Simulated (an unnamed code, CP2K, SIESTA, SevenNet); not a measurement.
# Glassy 66SiO2-6Al2O3-14Na2O-14Li2O (mol %) (218 atoms): one structure in several programs

Wanted: errors of other methods on glassy 66SiO2-6Al2O3-14Na2O-14Li2O (mol %) (218 atoms). A plane-wave run serves as the reference.

Method: Kohn-Sham DFT, PBE, PAW, plane waves, in the unnamed code.

### Step 1. The starting structure

The cell holds 218 atoms: 46 Si, 8 Al, 20 Na, 20 Li and 124 O. Cell: a = 22.145 Å, b = 11.072 Å, c = 11.072 Å, α = 90.0°, β = 90.0°, γ = 90.0°. 109 atoms (23 Si, 4 Al, 10 Na, 10 Li, 62 O) placed at random at 2.41 g/cm³, melted at 4000 K for 10 ps at fixed volume with the Morse and Coulomb pair potential with partial charges (Pedone, Malavasi, Menziani, Cormack and Segre, J. Phys. Chem. B 110, 11780 (2006)). Quenched from 4000 K to 300 K at 50 K/ps and fixed volume, held 10 ps at zero pressure, then minimised at fixed cell. The cell was repeated 2 x 1 x 1. Then every atom was moved at random, 0.03 Å r.m.s. a Cartesian component.

### Step 2. The reference run

The PAW files are the set soft_2.

input.yaml reads:

```yaml
crystal:
  lattice:
    - [22.14458, 0.0, 0.0]
    - [0.0, 11.07229, 0.0]
    - [0.0, 0.0, 11.07229]
  atoms:
    - { symbol: Si, position: [0.00314, 0.46554, 0.19328] }
    - { symbol: Si, position: [0.11788, 0.33628, 0.29524] }
    - { symbol: Si, position: [0.29325, 0.1808, 0.06482] }
    - { symbol: Si, position: [0.312, 0.4361, 0.46314] }
    [... 208 atom lines left out ...]
    - { symbol: O, position: [0.76451, 0.09052, 0.40317] }
    - { symbol: O, position: [0.53222, 0.85821, 0.01003] }
    - { symbol: O, position: [0.5803, 0.09835, 0.44123] }
    - { symbol: O, position: [0.97973, 0.2847, 0.53964] }
    - { symbol: O, position: [0.96132, 0.56559, 0.24056] }
    - { symbol: O, position: [0.77784, 0.73139, 0.41984] }
kpoints:
  mp_grid: { grid: [1, 1, 1] }
hamiltonian:
  xc: pbe
scf:
  occupations: { method: fermi_dirac, width: 0.05 }
output:
  forces: true
  eigenvalues: true
```

On the command line:

```
dft run input.yaml --threads 8 --pin off --max-ram 31232MiB --backend cpu --events-out ev --progress --plain --runs-dir out
```

The program printed:

```text
[...]
Pseudopotentials: kind: paw
Pseudopotential: Si, paw, valence charge 4, recommended cutoff 420 eV (normal), Si.paw
Pseudopotential: Al, paw, valence charge 3, recommended cutoff 420 eV (normal), Al.paw
Pseudopotential: Na, paw, valence charge 9, recommended cutoff 420 eV (normal), Na.paw
Pseudopotential: Li, paw, valence charge 3, recommended cutoff 420 eV (normal), Li.paw
Pseudopotential: O, paw, valence charge 6, recommended cutoff 420 eV (normal), O.paw
[... 5 lines on functional and potentials left out ...]
Crystal: 218 atoms, lattice volume = 2714.828 Å³
Basis set: ecut = 420 eV, 53335 PW (Γ), exchange–correlation on 300×150×150 points (8 copies of the dense FFT grid, shifted against one another)
Bands: 814, of which v1, the nominal top of the filled ones, is band 596 counted from 1 (595 counted from 0)
Symmetry: 1 space group operations
Space group: P1 (ITA 1), of the structure as read, at distance tolerance 1.4e-4 Å
k-points: 1
[... 11 lines on functional and potentials left out ...]
Initial density: superposition of atomic densities (neutral atoms: chi_scale 0, normalization atom), corrected by the library's trained network
Initial wavefunctions: pseudopotential atomic-orbital guess
[...]
SCF iter   1: F=—  HF=-137953.657219 eV  |F-HF|=—  |Δ(HF+E_count)|=         —  Δρ=2.10e-3  dr2=1.92e-1  ethr=1.77e-3  ⟨swp⟩=6.0  Hψ=3519  notcnv=0  defer=93
preconditioner: auto → Resta (q_TF=auto, 2.379 Å⁻¹)  ε∞=2.9  [insulator: Δε(μ)=2.651 eV  Ē_g=17.439 eV  σ=0.050 eV  W_gap=1.00  n_scr=624 (ndim 8)  ℏωp=23.8 eV  f_vac=0.122  D(μ)=0.00/eV (n_scr^D=0)  ε∞_Penn≈2.9]
SCF iter   2: F=—  HF=-137953.638786 eV  |F-HF|=—  |Δ(HF+E_count)|=   1.84e-2  Δρ=1.19e-3  dr2=5.10e-2  ethr=1.61e-5  ⟨swp⟩=2.0  Hψ=1459  notcnv=0  defer=195
SCF iter   3: F=—  HF=-137953.639788 eV  |F-HF|=—  |Δ(HF+E_count)|=   1.00e-3  Δρ=5.85e-4  dr2=1.38e-2  ethr=4.28e-6  ⟨swp⟩=2.0  Hψ=1010  notcnv=0  defer=72
automatic band count: iteration 3 solves 691 bands in place of 814: the levels show a gap, and the empty bands left out lie too high to hold charge; the band table lists the bands solved (type scf.n_extra_bands for more)
SCF iter   4: F=—  HF=-137953.638368 eV  |F-HF|=—  |Δ(HF+E_count)|=   1.42e-3  Δρ=1.86e-4  dr2=1.23e-3  ethr=1.16e-6  ⟨swp⟩=2.0  Hψ=1006  notcnv=0  defer=72
SCF iter   5: F=—  HF=-137953.638533 eV  |F-HF|=—  |Δ(HF+E_count)|=   1.64e-4  Δρ=1.31e-4  dr2=3.88e-4  ethr=1.03e-7  ⟨swp⟩=2.0  Hψ=1157  notcnv=0  defer=72
[...]
SCF iter   9: F=—  HF=-137953.635255 eV  |F-HF|=—  |Δ(HF+E_count)|=   7.23e-8  Δρ=2.44e-6  dr2=1.54e-7  ethr=1.56e-10  ⟨swp⟩=3.0  Hψ=1083  notcnv=0  defer=90
SCF iter  10: F=-137953.635255 eV  HF=-137953.635255 eV  |F-HF|=1.14e-8  |Δ(HF+E_count)|=   6.45e-8  Δρ=8.63e-7  dr2=2.25e-8  ethr=8.39e-12  ⟨swp⟩=12.0  Hψ=3032  notcnv=0
SCF 1 converged in 10 iterations: F = -137953.635255 eV  dr2 = 2.25e-8
[...]
SCF converged after 10 iterations
Free energy (F): -137953.635255 eV
Harris-Foulkes:  -137953.635255 eV  (|F-HF|=1.14e-8)
Internal energy: -137953.635255 eV  (E = F + TS)
E sigma→0 (E₀):  -137953.635255 eV
Fermi energy:    5.913018 eV
--- Per-component energies (eV) ---
[...]
Σ components = -137953.635255   (vs F -137953.635255, Δ=0.00e0)
--- Forces (eV/Å), atoms counted from 1 ---
  atom   1  Si     2.93743935    -3.01394265    -2.75507622
  atom   2  Si    -0.06544782     0.17606716     0.24059169
  atom   3  Si     2.74413330    -3.16681310     0.03616712
  atom   4  Si    -4.24972992     3.87424792     1.04277869
[...]
atom 218  O      0.17264767     0.22741231    -0.68135971
  max |Σ_I F_I| component: 6.23e-5 eV/Å
--- Band table (eV) ---
  k-point 0: bands = ["-47.6411", "-47.4315", "-47.3882", "-47.1444", [... 675 levels ...], "11.8238", "11.8867", "11.9033", "11.9138", "11.9358", "11.9977", "12.0167", "12.0304", "12.0547", "12.0831", "12.1006", "12.1193"]
```

Run time: 49 s. Hardware: 8 threads of Arm Neoverse V1, shared host; peak memory 5.1 GiB; 6.1 min of CPU time.

Read from the output:

```
free energy                                      : -137953.6353 eV
free energy per atom                             : -632.8148 eV/atom
SCF cycles                                       : 10
r.m.s. force component                           : 1.638 eV/Å
longest force                                    : 8.75 eV/Å
Fermi energy                                     : 5.913 eV
gap (highest filled to lowest empty level) : 2.415 eV
```

Length of the force by element:

| element | coordination | atoms | mean length of the force (eV/Å) | spread | least | most |
| --- | --- | --- | --- | --- | --- | --- |
| Al | all | 8 | 2.38 | 0.980 | 0.780 | 3.80 |
| Li | all | 20 | 0.863 | 0.302 | 0.343 | 1.39 |
| Na | all | 20 | 0.529 | 0.255 | 0.256 | 1.20 |
| O | all | 124 | 2.47 | 1.53 | 0.536 | 8.75 |
| Si | all | 46 | 3.37 | 1.52 | 0.305 | 8.21 |

The levels nearest the highest filled one (over half full), pooled over k-points and spins:

| level less the highest filled one (eV) | occupation |
| --- | --- |
| -0.875 | 2 |
| -0.833 | 2 |
| -0.275 | 2 |
| -0.206 | 2 |
| -0.0997 | 2 |
| 0 | 2 |
| 2.42 | 0 |
| 2.74 | 0 |
| 3.05 | 0 |
| 3.49 | 0 |
| 3.55 | 0 |
| 3.92 | 0 |

### Step 3. Structure statistics

Density 2.50 g/cm³, 12.45 Å³ an atom.

Pair distribution functions g(r), in bins of 0.2 Å:

| r (Å) | total | O-O | O-Si | O-Li | O-Na | O-Al | Si-Si |
| --- | --- | --- | --- | --- | --- | --- | --- |
| 1.40 | 0.10 | 0.00 | 0.43 | 0.00 | 0.00 | 0.00 | 0.00 |
| 1.60 | 3.09 | 0.00 | 12.45 | 0.00 | 0.00 | 2.38 | 0.00 |
| 1.80 | 0.55 | 0.00 | 0.57 | 0.62 | 0.00 | 8.48 | 0.00 |
| 2.00 | 0.53 | 0.00 | 0.00 | 4.75 | 0.00 | 0.27 | 0.00 |
| 2.20 | 0.26 | 0.00 | 0.00 | 1.30 | 1.13 | 0.24 | 0.00 |
| 2.40 | 0.53 | 0.44 | 0.00 | 0.45 | 2.84 | 0.00 | 0.00 |
| 2.60 | 1.65 | 4.13 | 0.00 | 0.40 | 1.75 | 0.00 | 0.00 |
| 2.80 | 0.87 | 1.74 | 0.00 | 0.32 | 1.05 | 0.00 | 0.12 |
| 3.00 | 0.97 | 1.03 | 0.12 | 0.63 | 1.26 | 0.00 | 2.23 |
| 3.20 | 1.08 | 0.75 | 0.48 | 0.65 | 0.73 | 1.06 | 4.06 |
| 3.40 | 0.90 | 0.71 | 0.85 | 1.00 | 0.65 | 1.43 | 0.28 |
| 3.60 | 0.90 | 0.77 | 1.31 | 0.78 | 0.83 | 0.93 | 0.08 |
| 3.80 | 1.04 | 0.72 | 1.94 | 1.40 | 0.45 | 0.82 | 0.35 |
| 4.00 | 1.09 | 0.81 | 1.57 | 1.09 | 0.71 | 1.76 | 0.91 |
| 4.20 | 1.26 | 0.80 | 2.03 | 1.44 | 1.07 | 1.61 | 1.32 |
| 4.40 | 1.11 | 0.81 | 1.19 | 1.31 | 1.43 | 1.96 | 1.59 |
| 4.60 | 0.93 | 0.94 | 0.99 | 0.89 | 1.48 | 0.98 | 0.97 |
| 4.80 | 1.02 | 1.46 | 0.58 | 0.69 | 1.32 | 0.28 | 1.28 |
| 5.00 | 1.03 | 1.40 | 0.59 | 1.21 | 1.11 | 0.61 | 0.99 |
| 5.20 | 0.98 | 1.33 | 0.73 | 0.77 | 1.13 | 0.85 | 0.79 |
| 5.40 | 0.91 | 1.07 | 0.75 | 0.88 | 0.61 | 0.67 | 1.16 |

Bonds by pair of elements; cutoffs follow the first minimum of g(r), held within bounds set by covalent radii, and pairs that aren't listed don't count as bonded:

| pair A-B | cutoff (Å) | bonds | mean length (Å) | spread (Å) | shortest (Å) | B about A | A about B |
| --- | --- | --- | --- | --- | --- | --- | --- |
| O-Si | 2.12 | 184 | 1.61 | 0.057 | 1.46 | 1.48 | 4 |
| O-Li | 2.38 | 64 | 2.03 | 0.112 | 1.87 | 0.516 | 3.2 |
| O-Na | 2.83 | 90 | 2.49 | 0.166 | 2.17 | 0.726 | 4.5 |
| O-Al | 2.48 | 32 | 1.75 | 0.093 | 1.59 | 0.258 | 4 |

The cutoff for O-Na falls short of the minimum of g(r), so counts run low and odd coordinations can be artefacts.

How many atoms have how many bonded neighbours:

| element | mean | 2 | 3 | 4 | 5 | 6 |
| --- | --- | --- | --- | --- | --- | --- |
| Al | 4 | 0 | 0 | 8 | 0 | 0 |
| Li | 3.2 | 0 | 16 | 4 | 0 | 0 |
| Na | 4.5 | 2 | 0 | 5 | 12 | 1 |
| O | 2.98 | 50 | 38 | 24 | 12 | 0 |
| Si | 4 | 0 | 0 | 46 | 0 | 0 |

Oxygen atoms by the number of network formers (Si, P, Ge, B, Al, As, Ga) bound to them:

| network formers bound to O | O atoms | per cent |
| --- | --- | --- |
| 0 | 0 | 0 |
| 1 | 34 | 27.4 |
| 2 | 88 | 71 |
| 3 | 2 | 1.6 |

Network units: each former by its oxygen neighbours and how many of them bridge to another former:

| former | O neighbours | bridging O | atoms |
| --- | --- | --- | --- |
| Si | 4 | 2 | 4 |
| Si | 4 | 3 | 24 |
| Si | 4 | 4 | 18 |
| Al | 4 | 3 | 2 |
| Al | 4 | 4 | 6 |

Rings of the network by King's shortest-path rule, up to 12 atoms, one path for each pair of neighbours; H, halogens, alkali and alkaline-earth atoms are left out, and the last column divides by all other atoms, bonded or not:

| ring size (atoms) | rings | per network atom |
| --- | --- | --- |
| 6 | 2 | 0.011 |
| 8 | 6 | 0.034 |
| 10 | 12 | 0.067 |
| 12 | 16 | 0.09 |

### Step 4. What was run beside it

The programs:
- CP2K 2026.2: Gaussian basis with GTH pseudopotentials and a plane-wave density; labels give functional, basis (MOLOPT sets; SR short-range, UZH the newer set with its own potentials), grid cutoff/relative cutoff and solver (OT: orbital transformation; TRS4, TC2, SIGN: linear-scaling purification with its sparsity filter), or its built-in tight binding.
- SIESTA 5.4.2: numerical atomic orbitals, whose automatically made sets are far from complete, with PseudoDojo norm-conserving potentials that we converted to its format (checked against plane waves on the same files for H, C, O, Si, Ge and Ca alone); labels give functional, basis size, energy shift and mesh cutoff.
- SevenNet: machine-learned potential, published weights.

All use the same cell and atoms; the electronic-structure runs use the same k-mesh, and an electronic temperature of 580 K (0.05 eV) where levels are smeared.

Differences are against the plane-wave reference, forces as r.m.s. over components; share is that over the reference's r.m.s. force, slope the least-squares factor from reference forces to these. Total energies of different programs have different zeros and aren't compared.

| run | Δ force, r.m.s. (meV/Å) | share (%) | slope | Δ gap (eV) | cores | CPU time | memory (GiB) |
| --- | --- | --- | --- | --- | --- | --- | --- |
| reference | - | - | - | - | 8 | 6.1 min | 5.1 |
| CP2K PBE, DZVP-MOLOPT-SR, 900/40 Ry, OT DIIS | 137 | 8.35 | 0.991 | -0.187 | 4 | - | - |
| CP2K PBE, SZV-MOLOPT-SR, 900/40 Ry, TRS4 filter 1e-06, SCF 1e-06 (coarse) | 1136 | 69.3 | 1.442 | - | 4 | - | - |
| SIESTA PBE, DZP, shift 0.01 Ry, mesh 350 Ry | 454 | 27.7 | 1.189 | -0.0178 | 4 | - | - |
| SIESTA PBE, SZ, shift 0.02 Ry, mesh 350 Ry (coarse) | 1031 | 63.0 | 1.422 | -1.33 | 4 | - | - |
| SevenNet 0 potential | 86.4 | 5.28 | 0.991 | - | 4 | - | - |

Rows marked coarse were listed beforehand as settings not expected to be converged; some can still land near the reference.

CPU time is summed over cores on a shared host, where runs went side by side, so it is rough.

Runs without a result: CP2K PBE, SZV-MOLOPT-SR, 900/40 Ry, OT DIIS (cut off at its time limit, the SCF not settling).

Mean charges by element (e), by run and scheme:

| run | scheme | Si | Al | Na | Li | O |
| --- | --- | --- | --- | --- | --- | --- |
| CP2K PBE, DZVP-MOLOPT-SR, 900/40 Ry, OT DIIS | Mulliken | +0.74 | +1.11 | +0.80 | +0.67 | -0.58 |
| CP2K PBE, DZVP-MOLOPT-SR, 900/40 Ry, OT DIIS | Hirshfeld | +0.52 | +0.48 | +0.36 | +0.23 | -0.32 |
| SIESTA PBE, DZP, shift 0.01 Ry, mesh 350 Ry | Hirshfeld | +0.43 | +0.36 | +0.29 | +0.12 | -0.25 |

### Step 5. Results

```json
{
  "reference r.m.s. force component": "1.64 eV/Å",
  "nearest in forces": "SevenNet 0 potential, 5.3 %",
  "farthest in forces": "CP2K PBE, SZV-MOLOPT-SR, 900/40 Ry, TRS4 filter 1e-06, SCF 1e-06 (coarse), 69 %"
}
```

In words: The PBE runs in local orbitals, coarse settings apart, differ by 8.3 % (CP2K PBE, DZVP-MOLOPT-SR, 900/40 Ry, OT DIIS) to 28 % (SIESTA PBE, DZP, shift 0.01 Ry, mesh 350 Ry); basis, grid and potentials can all enter. Machine-learned potentials differ by 5.3 % (SevenNet 0 potential); they were trained on other programs' data. Runs with settings chosen to be coarse differ by 63 % (SIESTA PBE, SZ, shift 0.02 Ry, mesh 350 Ry) to 69 % (CP2K PBE, SZV-MOLOPT-SR, 900/40 Ry, TRS4 filter 1e-06, SCF 1e-06), their programs' other errors included. SIESTA PBE, DZP, shift 0.01 Ry, mesh 350 Ry stiffens the forces by a factor of 1.19 while following their directions (correlation 0.986); the slopes of the 2 SIESTA runs lie between 1.19 and 1.42. At the same functional, gaps differ from the reference's 2.42 eV by between -1.33 and -0.02 eV. Charges hang on scheme and program or settings: among these rows the mean for Al runs from +0.36 to +1.11 e. In the reference: filled and empty levels are parted by 2.42 eV (at Γ alone); a semilocal functional tends to put such gaps too low. In a disordered cell it changes from sample to sample, and tail or defect levels can set it. In the reference: forces differ by site in this geometry: O atoms with 4 neighbours bear 3.6 eV/Å on average, against 2.1 eV/Å for those with 2. Machine-learned potentials mimic data converged in k, so the reference's own k-point error enters their differences. The quench rate of 50 K/ps is many orders above laboratory rates, so the cell is likely richer in defects and strain than a real sample. The network of bonds at the start is that of the classical potential that made the cell, and needn't be the one that DFT or experiment would give. The electronic-structure runs sample only Γ, in a cell whose shortest periodic width is 11 Å.

[Also dropped from logs without a mark: logging warnings of Python, and SIESTA's first energy breakdown and zero terms.]

[Logs are printed without paths, hosts, clocks, repeated set-up lines and the standing remarks that a program may print on its own settings, such as how far it seeks lower states.]

[Hosts, paths, dates, database ids (printed as entryN), source tags and the programs' standing remarks are cut or masked in the printed files.]
